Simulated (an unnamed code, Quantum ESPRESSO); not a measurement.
## KCl: heat capacity C_V against temperature, fitted and tested on a withheld row

System: KCl, 1 K and 1 Cl in the cell, space group Pm-3m. Cell as run: a = 3.635, b = 3.635, c = 3.635 Å, angles 90.0, 90.0, 90.0°, 2 atoms.

Method: DFT LDA, scalar-relativistic, plane waves, PseudoDojo norm-conserving pseudopotentials (Quantum ESPRESSO 7.5). Settings shared by all rows: cutoff 72 Ry, 6×6×6 k-mesh, fixed occupations, 2×2×2 q-mesh, acoustic sum rule “simple”, DOS mesh 12×12×12. These are harmonic frequencies at zero temperature: anharmonic shifts and linewidths and thermal expansion are left out. The q mesh stands for a supercell only 7.3 Å across, so branches between the solved wavevectors are rough. The structure comes from a database and need not be the phase that is stable at ambient conditions.

Harmonic thermodynamic functions per atom, summed over the density of states scaled to three modes an atom; melting is ignored.

Computed values, one withheld:

```tsv
temperature (K)	heat capacity C_V (J/mol-atom/K)
0	0.00
50	10.26
100	19.20
200	23.28
300	24.18
400	?
500	24.67
600	24.75
700	24.80
800	24.84
900	24.86
1000	24.87
```

Choose a law, fit it, and give the withheld heat capacity C_V (temperature = 400 K).

**Law.** At high temperature the harmonic heat capacity approaches 3R as C_V = 3R (1 − Θ²/20T² + b/T⁴), a parabola in 1/T², with Θ the second-moment Debye temperature. Only rows above 0.85 × 3R are used. In symbols, C_V = c0 + c1 w + c2 w², w = 10⁴/T², with heat capacity C_V in J/mol-atom/K.

**Fit.** Least squares on 8 rows gives c0 = 24.9454, c1 = -7.0434 and c2 = 1.524.

```tsv
temperature (K)	w	computed	fit	computed − fit
200	0.25	23.28	23.280	0.000
300	0.11111	24.18	24.182	-0.002
500	0.04	24.67	24.666	0.004
600	0.027778	24.75	24.751	-0.001
700	0.020408	24.80	24.802	-0.002
800	0.015625	24.84	24.836	0.004
900	0.012346	24.86	24.859	0.001
1000	0.01	24.87	24.875	-0.005
```

The intercept, 24.95, stands against 3R = 24.94 J/(mol K). From the linear term, Θ = √(−20 × 10⁴ c1 / c0) = 238 K.

**Prediction.** At temperature = 400 K, w = 0.0625, so the law predicts 24.511 J/mol-atom/K. The computed value is 24.51 J/mol-atom/K, within one unit of its last digit of the prediction. The row lies between fitted rows, so this is an interpolation. The miss is of the size of the rounding of the printed values.

Measured cost of this study's runs, whether or not they are used above (LDA, KCl, 2 atoms, k-mesh 6×6×6, cutoff 72 Ry), on shared hosts:

| program | run | q-mesh | hardware | wall time |
| --- | --- | --- | --- | --- |
| Quantum ESPRESSO's pw.x | SCF | – | 2 MPI ranks of Intel Xeon Platinum 8488C (Sapphire Rapids) | 7 s |
| Quantum ESPRESSO's ph.x | phonons by linear response | 2×2×2 | 2 MPI ranks of Intel Xeon Platinum 8488C (Sapphire Rapids) | 5.6 min |
| Quantum ESPRESSO's matdyn.x | phonon density of states | 2×2×2 | 1 thread of Intel Xeon Platinum 8488C (Sapphire Rapids) | 2 s |

Each time is that of one step. Some steps read the files of earlier runs, which need not all be listed here.

[Host names and launcher messages were left out of these logs when they were recorded.]

[Logs are printed without paths, hosts, clocks, repeated set-up lines and the standing remarks that a program may print on its own settings, such as how far it seeks lower states.]

[Hosts, paths, dates, database ids (printed as entryN), source tags and the programs' standing remarks are cut or masked in the printed files.]
